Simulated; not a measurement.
Entries from a set of simulations; values are calculated unless marked as measured.

## Is Tc (P6_3/mmc) a stable metal?

It takes space group P6_3/mmc (No. 194, hexagonal). Conventional cell: a = 2.751 Å, b = 2.751 Å, c = 4.403 Å, α = 90.00°, β = 90.00°, γ = 120.00°. Tc has 12 Tc at 2.71 to 2.75 Å nearest.

```
Tc
1.0
     2.75117    0.00000    0.00000
    -1.37558    2.38258    0.00000
     0.00000    0.00000    4.40327
Tc
2
Direct
  0.33333 0.66667 0.25000
  0.66667 0.33333 0.75000
```

```
method                                              : DFT PBE, scalar-relativistic, plane waves, PAW
program                                             : unnamed code
settings of one run                                 : cutoff 500 eV, 9×9×6 k-mesh, Methfessel-Paxton occupations, smearing width 0.2 eV, masses initial Tc: 97.907 amu, 3×3×2 q-mesh
cost                                                : 5 runs, 52 s in all on 4 threads of Arm Neoverse V1, shared host (the runs of this entry)
notes                                               : The program’s warnings: vibrations at or below zero.
phonon run of the rows without a label of their own : PBE, q 3×3×2, k 9×9×6
softest mode on the q mesh                          : -63.6 cm⁻¹ at q = (0, 0, 0)
highest frequency, solved or plainly interpolated   : 234 cm⁻¹
```

The lattice is dynamically unstable at this level: a mode at q = (0, 0, 0) is imaginary, 63.6i cm⁻¹, so no harmonic coupling constant or resistivity is defined for this structure. These meshes are coarse, and single modes of a metal can move by tens of cm⁻¹ with the k mesh. The phase is known from measured structures, so on meshes this coarse the instability is likely an artefact, or the phase is held by temperature or order that this cell lacks.

[Logs are printed without paths, hosts, clocks, repeated set-up lines and the standing remarks that a program may print on its own settings, such as how far it seeks lower states.]

[Hosts, paths, dates, database ids (printed as entryN), source tags and the programs' standing remarks are cut or masked in the printed files.]
